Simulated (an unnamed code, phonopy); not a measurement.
# BaZrO3: gap against volume, fitted and tested on a withheld row

System: BaZrO3, 1 Ba, 1 Zr and 3 O in the cell, space group Pm-3m. From the study “BaZrO3 (Pm-3m): phonons against volume”.

Method: DFT LDA, scalar-relativistic, plane waves, PAW; PAW set soft_1 (unnamed code). Settings shared by all rows: cutoff 420 eV. Imaginary modes appear at V/V0 = 0.97, 0.985, 1, 1.015, 1.03 and 1.05, so too few stable volumes remain for a free-energy fit.

The table, with one value held back:

```csv
volume (Å³/atom),gap (eV)
13.841,3.269
14.055,3.237
14.269,3.205
14.483,3.173
14.697,3.142
14.982,?
```

Q: Fit the rows given and predict the gap at volume = 14.982 Å³/atom.

**Law.** While the same band edges bound the gap, it moves smoothly with the deformation; a parabola in u = ln(V/14.483) holds the slope and its change. In symbols, E_g = c0 + c1 u + c2 u², with gap in eV.

**Fit.** Least squares on 5 rows gives c0 = 3.17326, c1 = -2.13296 and c2 = -0.43083.

```csv
volume (Å³/atom),u,computed,fit,computed − fit
13.841,-0.04534,3.269,3.2691,-0.0001
14.055,-0.029997,3.237,3.2369,0.0001
14.269,-0.014886,3.205,3.2049,0.0001
14.483,0,3.173,3.1733,-0.0003
14.697,0.014668,3.142,3.1419,0.0001
```

The slope at u = 0 is -2.13 eV per unit of ln V, the volume deformation potential of the gap.

**Prediction.** At volume = 14.982 Å³/atom, u = 0.033874, so the law predicts 3.1005 eV. The computed value is 3.099 eV, 0.0015 below the prediction (under 0.1 % of it). The row lies beyond the fitted rows, so this is an extrapolation. The miss is 9.9 times the rms residual of the fit, 0.0002.

Measured cost of this study's runs, whether or not they are used above (unnamed code, LDA, BaZrO3, 5 atoms, cutoff 420 eV), all on 1 × NVIDIA GB200 (shared by up to 2 runs) with 18 threads of Arm Neoverse V2, shared host:

| run | k-mesh | q-mesh | runs | wall time |
| --- | --- | --- | --- | --- |
| SCF | 4×4×4 | – | 1 | 0.84 s |
| cell relaxation | 6×6×6 | – | 2 | 1.5 to 5.1 s each |
| DFPT phonons | 6×6×6 | 2×2×2 | 6 | 6.9 to 7.6 s each |
| SCF | 6×6×6 | – | 5 | 0.8 to 0.85 s each |

[Logs are printed without paths, hosts, clocks, repeated set-up lines and the standing remarks that a program may print on its own settings, such as how far it seeks lower states.]

[Hosts, paths, dates, database ids (printed as entryN), source tags and the programs' standing remarks are cut or masked in the printed files.]

[A step with changed settings may run another functional than the one named; its input shows which.]
